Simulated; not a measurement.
# Charge state −1 of Br_i (4-fold void) in CsBr (Pm-3m), part 2 of 2

One charge state (−1) of a self-interstitial in CsBr (Pm-3m), run in a cell of 54 host atoms with 1 Br put in.

Plane-wave PAW DFT, PBEsol; relaxation and single points of a defect supercell at fixed charge in a uniform background.

So far: The structure; Geometry, PBEsol.

### Step 3. Single point

Level of this step: plane-wave PAW DFT, PBEsol; single point of a charged defect supercell on the structure relaxed with PBEsol; PAW set soft_1.

Defect states can disperse in a cell of this size, so the energy is taken again at a 2×2×2 shifted mesh, on the relaxed structure. This run also reports how far each state near the gap is spread.

The sampling is now a 2×2×2 shifted mesh.

qm1.point/input.yaml

```yaml
crystal:
  checkpoint: "../qm1.relax.run"
  host: checkpoint
total_charge: -1
basis:
  ecutwfc: 420
  xc_grid: 2
hamiltonian:
  xc: pbesol
  pseudopotentials: { kind: paw, paw: { folder: soft_1 }, xc_functional: pbe }
kpoints:
  mp_grid: { grid: [2, 2, 2], shift: [0.5, 0.5, 0.5] }
scf:
  occupations: { method: fermi_dirac, width: 0.01 }
  max_iter: 100
output:
  forces: true
  eigenvalues: true
  charged_corrections:
    epsilon: 2.98
    static_epsilon: 12.13
    defect_position: [0.666667, 0.166667, 0.75]
  eigenstates: { localisation: true }
  populations: true
  band_densities: [{ bands: [v1, v1] }, { bands: [c1, c1] }]
  write_density: true
  write_potential: true
  volumetric_format: npy
checkpoint:
  read: "../qm1.relax.run"
  write: "../qm1.point.run"
  compress: false
  write_wavefunctions: false
  write_every: 100000
```

Launch:

```console
dft run input.yaml --threads 8 --pin off --max-ram 15073MiB --backend cpu --events-out ev --progress --plain --runs-dir out
```

Numbers of over 12 decimals in the logs are rounded to 6 here.

The program printed:

```text
[...]
crystal.checkpoint: the structure is that of <dir>, a `relax` run, at its step 9: its result, under pbesol at a charge of -1 e; 55 atoms read, 0 with a starting moment; crystal.structure_sha256 for this input is
[...]
Crystal: 55 atoms, lattice volume = 2061.928 Å³
Basis set: ecut = 420 eV, 40339 PW (Γ), exchange–correlation on 180×180×180 points (8 copies of the dense FFT grid, shifted against one another)
Bands: 275, of which v1, the nominal top of the filled ones, is band 220 counted from 1 (219 counted from 0)
Symmetry: 1 space group operations
[...]
k-points: 4 of 8 (time reversal used)
[...]
iter 1 solved again at ethr=3.18e-7 eV; its pass at ethr=3.10e-3 eV (dr2=1.40e-3 eV) is discarded
[...]
SCF iter   3: F=-227531.244162 eV  HF=-227531.244162 eV  |F-HF|=3.43e-9  |Δ(HF+E_count)|=   7.13e-8  Δρ=7.18e-7  dr2=1.48e-8  ethr=2.27e-11  ⟨swp⟩=10.8  Hψ=8646  notcnv=0
SCF 1 converged in 3 iterations: F = -227531.244162 eV  dr2 = 1.48e-8
[...]
SCF converged after 3 iterations
Free energy (F): -227531.244162 eV
[...]
Internal energy: -227531.244162 eV  (E = F + TS)
E sigma→0 (E₀):  -227531.244162 eV
Fermi energy:    6.678502 eV
[...]
--- Forces (eV/Å), atoms counted from 1 ---
  atom   1  Cs     0.00016004    -0.00042486     0.00038340
  atom   2  Br     0.00040020     0.00022368     0.00024399
  [... 8 atoms left out ...]
  atom  11  Cs    -0.00124764     0.00062858     0.00045817
  [... 10 atoms left out ...]
  atom  22  Br     0.00143653     0.00034780     0.00038631
  [... 1 atom left out ...]
  atom  24  Br     0.00350097     0.00219430    -0.00227279
  [... 12 atoms left out ...]
  atom  37  Cs     0.00046368     0.00128175     0.00031580
  [... 2 atoms left out ...]
  atom  40  Br    -0.00178000     0.00043048     0.00105940
  atom  41  Cs    -0.00152049    -0.00287712    -0.00135342
  atom  42  Br     0.00087714     0.00179258     0.00258658
  atom  43  Cs     0.00056620    -0.00241792     0.00009163
  [... 3 atoms left out ...]
  atom  47  Cs    -0.00129133     0.00061860    -0.00121087
  [... 7 atoms left out ...]
  atom  55  Br     0.00224355    -0.00197707    -0.00025719
  max |Σ_I F_I| component: 8.86e-6 eV/Å
--- Charged-cell corrections in eV (Makov–Payne, q = -1.000 e, ε = 2.980 of the electrons, 12.130 with the ions) ---
[...]
E_corr1          = +0.538583  (monopole, q²α_M/2εL)
  F Makov-Payne    = n/a  (the rows are of the electrons' constant alone; dft place-levels tells what screens the charge)
[...]
--- Band table (eV) ---
[...]
[... further k-points left out ...]
--- Löwdin populations: 55 sites ---
  site symbol       q [e]
     0     Cs      8.2463
     1     Br      7.6665
  [... 8 atoms left out ...]
    10     Cs      8.2452
  [... 10 atoms left out ...]
    21     Br      7.6650
  [... 1 atom left out ...]
    23     Br      7.6706
  [... 12 atoms left out ...]
    36     Cs      8.2454
  [... 2 atoms left out ...]
    39     Br      7.6650
    40     Cs      8.2398
    41     Br      7.6710
    42     Cs      8.2453
  [... 3 atoms left out ...]
    46     Cs      8.2396
  [... 7 atoms left out ...]
    54     Br      7.6809
  spilling = 0.005900 (of n_electrons = 440.000000)
--- Band densities, each state counted as filled ---
  window                                       electrons  max residual (eV)  cut levels
  bands: [v1, v1]                               2.000000             1.1e-9           0
  bands: [c1, c1]                               2.000000             2.2e-4           0
```

Elapsed: 94 s, on 8 threads of Arm Neoverse V2, shared host; peak memory 9 GiB; 12 min of CPU time.

Reading the cycles: dr2 is the Hartree energy of the density residual (eV), the measure of convergence; HF is the Harris–Foulkes estimate of the energy, which meets the free energy F at convergence.

Under PBEsol at a 2×2×2 shifted mesh the largest force component on this structure is 0.00 eV/Å.

States next to the filling edge at the first k-point, on the run's own zero (eigenstates.tsv). The participation number counts the atoms that a state is spread over, of 55; bands count from 0.

| spin | band | energy (eV) | occupation | participation | largest share on | share |
| --- | --- | --- | --- | --- | --- | --- |
| both | 214 | 3.462 | 2.00 | 4.2 | Br42 | 0.35 |
| both | 215 | 3.643 | 2.00 | 5.2 | Br42 | 0.32 |
| both | 216 | 3.824 | 2.00 | 2.7 | Br55 | 0.59 |
| both | 217 | 3.840 | 2.00 | 6.4 | Br24 | 0.23 |
| both | 218 | 4.415 | 2.00 | 4.6 | Br55 | 0.33 |
| both | 219 | 5.010 | 2.00 | 3.5 | Br55 | 0.44 |
| both | 220 | 8.347 | 0.00 | 53.0 | Cs39 | 0.02 |
| both | 221 | 8.427 | 0.00 | 36.3 | Cs51 | 0.06 |
| both | 222 | 8.458 | 0.00 | 44.1 | Cs33 | 0.04 |
| both | 223 | 8.730 | 0.00 | 36.4 | Cs53 | 0.05 |
| both | 224 | 8.763 | 0.00 | 38.7 | Cs49 | 0.06 |

Under PBEsol at the first k-point of a 2×2×2 shifted mesh, the highest filled state is spread over 3 of 55 atoms, and the lowest empty one, 3.34 eV above it, is spread over 53 of 55 atoms.

Löwdin populations of the atoms near the centre, and their excess over far atoms of the same element, which can also hold differences between inequivalent host sites (the log counts sites from 0):

| atom | distance from the centre (Å) | electrons | excess |
| --- | --- | --- | --- |
| Br55 | 0.14 | 7.681 | 0.012 |
| Cs41 | 2.99 | 8.240 | -0.009 |
| Cs47 | 3.02 | 8.240 | -0.009 |
| Br24 | 3.26 | 7.671 | 0.001 |
| Br42 | 3.30 | 7.671 | 0.002 |
| Cs37 | 3.54 | 8.245 | -0.003 |
| Cs43 | 3.55 | 8.245 | -0.003 |
| Br40 | 3.91 | 7.665 | -0.004 |

Smooth density of the highest filled band in the bc plane at fractional x = 0.667, through the centre, with atoms of Cs and Br within 0.45 Å of it.

Values in units of 1e-3 Å⁻³, 13 rows by 16 columns, each cell a mean:
```
 0.0  0.0  0.0  0.0  0.0  0.0  0.0  0.0  0.0  0.0  0.0  0.0  0.0  0.0  0.0  0.0
 0.0  0.2  0.8  0.5  0.1  0.0  0.0  0.0  0.0  0.0  0.0  0.0  0.0  0.0  0.0  0.0
 0.1  2.4 -1.1  3.7  0.6  0.0  0.0  0.0  0.0  0.0  0.0  0.0  0.0  0.0  0.0  0.0
 0.1  2.6 -0.7  4.3  0.7  0.1  0.0  0.0  0.0  0.0  0.0  0.0  0.0  0.0  0.0  0.0
 0.1  0.3  1.3  1.0  0.2  0.1  0.1  0.1  0.0  0.0  0.0  0.0  0.0  0.0  0.1  0.0
 0.0  0.0  0.0  0.0  0.0  0.1  0.1  0.0  0.0  0.0  0.0  0.0  0.0  0.0  0.1  0.1
 0.0  0.0  0.0  0.0  0.0  0.0  0.0  0.0  0.0  0.0  0.0  0.0  0.0  0.0  0.0  0.0
 0.0  0.0  0.0  0.0  0.0  0.0  0.0  0.0  0.0  0.0  0.0  0.0  0.0  0.0  0.0  0.0
 0.0  0.0  0.0  0.0  0.0  0.0  0.0  0.0  0.0  0.0  0.0  0.0  0.0  0.0  0.0  0.0
 0.0  0.0  0.0  0.0  0.0  0.0  0.0  0.0  0.0  0.0  0.0  0.0  0.0  0.0  0.0  0.0
 0.0  0.0  0.0  0.0  0.0  0.0  0.0  0.0  0.0  0.0  0.0  0.0  0.0  0.0  0.0  0.0
 0.0  0.0  0.0  0.0  0.0  0.0  0.0  0.0  0.0  0.0  0.0  0.0  0.0  0.0  0.0  0.0
 0.0  0.0  0.0  0.0  0.0  0.0  0.0  0.0  0.0  0.0  0.0  0.0  0.0  0.0  0.0  0.0
```
Columns run along b (12.7 Å), rows up along c (12.7 Å). Atoms in or near the plane, at fractional coordinates: Cs at (0.01, 0.98), Cs at (0.00, 0.32), Cs at (0.97, 0.63), Cs at (0.32, 0.98), Cs at (0.33, 0.32), Cs at (0.37, 0.63), Cs at (0.67, 0.00), Cs at (0.67, 0.32), Cs at (0.67, 0.66), Br at (0.17, 0.76).

Smooth density of the lowest empty band in the bc plane at fractional x = 0.667, through the centre, with atoms of Cs and Br within 0.45 Å of it.

Ten even steps from '0' (-0.04 × 1e-3 Å⁻³) to '9' (3.86 × 1e-3 Å⁻³), each cell a mean:
```
012000000120173012210175475012210165
221000000022220012221013320012221012
100000000001112222222211111222222211
211000000012333322222334443322223333
321002210012334332222334433322223443
210011011001233332222111111222233333
000011111000001122210024431011222110
420000000013432101100274266101100233
661000000037402520000385476100003510
420000000003435620000012221000004643
111111011111111100011222222111000111
443221112344432111112345554321111123
554322122345543322223345554322222345
222222222222222222222222222222222222
320011111012320012221013320012221013
465101100265597101210164364012210397
155100100363187101210153254001110394
321001100012331011211012220011110023
222111111122211111122222222221111112
544321122344443221122344443221122344
544332223444443221122334433222122344
223332223322111222222111111122222222
210122221101210012211025541012221002
542011110134683012210284276002210158
```
Columns run along b (12.7 Å), rows up along c (12.7 Å). Atoms in or near the plane, at fractional coordinates: Cs at (0.01, 0.98), Cs at (0.00, 0.32), Cs at (0.97, 0.63), Cs at (0.32, 0.98), Cs at (0.33, 0.32), Cs at (0.37, 0.63), Cs at (0.67, 0.00), Cs at (0.67, 0.32), Cs at (0.67, 0.66), Br at (0.17, 0.76).

Electrostatic potential energy in the bc plane at fractional x = 0.667, through the centre, with atoms of Cs and Br within 0.45 Å of it. With pseudopotentials it is smooth inside the atoms' cores, unlike the true potential.

Ten even steps from '0' (-20 eV) to '9' (10 eV), each cell a mean:
```
000378986100002689987300001589998400
002589997410014799998631125799998630
557899999865568999999887778999999876
999987789999999999999999999999999999
999830015999999999999998899999999999
999600001899999999999876678899999999
688720004887656789998620013789988655
147887678863000268887300000588874100
016899999840000037887300000588861000
027999999851000047888631125789872000
468999999975322578999887778999986422
889999999998878899999999999999999887
899999999998889999999999899999999988
778999999887778999999887678999999887
125789998631125789998631124789998641
001589987300001589987300000589987300
000589987200001589987300000589987300
013789998520014789998631014789998620
678999999876678999999887678999999876
899999999998899999999998899999999999
999999999999999999999998899999999999
888999999888889999999876678999999988
235789998632247899998620014789999863
000478986200003789987300000589998510
```
Columns run along b (12.7 Å; values clipped at the 3rd and 97th percentile), rows up along c (12.7 Å). Atoms in or near the plane, at fractional coordinates: Cs at (0.01, 0.98), Cs at (0.00, 0.32), Cs at (0.97, 0.63), Cs at (0.32, 0.98), Cs at (0.33, 0.32), Cs at (0.37, 0.63), Cs at (0.67, 0.00), Cs at (0.67, 0.32), Cs at (0.67, 0.66), Br at (0.17, 0.76).

From the caveats of place-levels on the PBEsol run of this state at a 2×2×2 shifted mesh, each cut to its opening words:

- charge −1: it parts from the run at its places by a charge that spreads by about 3.3 Å along one vector (2.2 Å or more is wide), by its potential at epsilon 2.98, taken [...]
- charge −1: its displacements don't fall off away from the defect: farther atoms stand 0.082 Å off the host's places

### Step 4. Results

```
charge                                                                 : −1
total moment                                                           : none, the run has no spin polarisation
energy gained in the first finished relaxation of this state as set up : 9.17 eV, from the start as set up
largest displacement from the places given at the start                : 0.95 Å
neighbours of Br55                                                     : Cs 3.08, Cs 3.08, Br 3.21, Br 3.23, Cs 3.42, Cs 3.44 Å
highest filled state at the first k-point                              : spread over 3 of 55 atoms
lowest empty state at the first k-point                                : 3.34 eV above it, spread over 53 of 55 atoms
```

In words: At charge −1 the cell relaxes by 9.17 eV from its start (a figure that depends in part on that start) in its first finished relaxation; after the last one (PBEsol) atoms stand up to 0.95 Å from the places given at the start; at the first k-point the highest filled state is spread over 3 of 55 atoms and the lowest empty one lies 3.34 eV above it. place-levels (PBEsol) holds charge −1 at 0 μB, and puts (0/−1) at 2.10 eV above the valence top, with a gap of 4.45 eV. The energy fell by 9.168 eV from the randomly displaced start; against the sites as typed, Br42 ends farthest off, by 0.95 Å, once the mean shift is taken out. Against a neutral run at the same places, place-levels reads the difference in charge as wide (3.28 Å where it is widest against the cell, wide from 2.20 Å); the carrier so read can be that of either run. Limits: PBEsol makes the gap too small and tends to spread out bound carriers; spin–orbit coupling, which can matter with heavy atoms, is left out.

[Logs are printed without paths, hosts, clocks, repeated set-up lines and the standing remarks that a program may print on its own settings, such as how far it seeks lower states.]

[Hosts, paths, dates, database ids (printed as entryN), source tags and the programs' standing remarks are cut or masked in the printed files.]

[A defect's name tells the site on which it was built; relaxed atoms can leave that site.]

[For some hosts the program warned that the k-mesh of the response run may be too coarse for force constants and the static dielectric constant; such warnings are not shown here.]
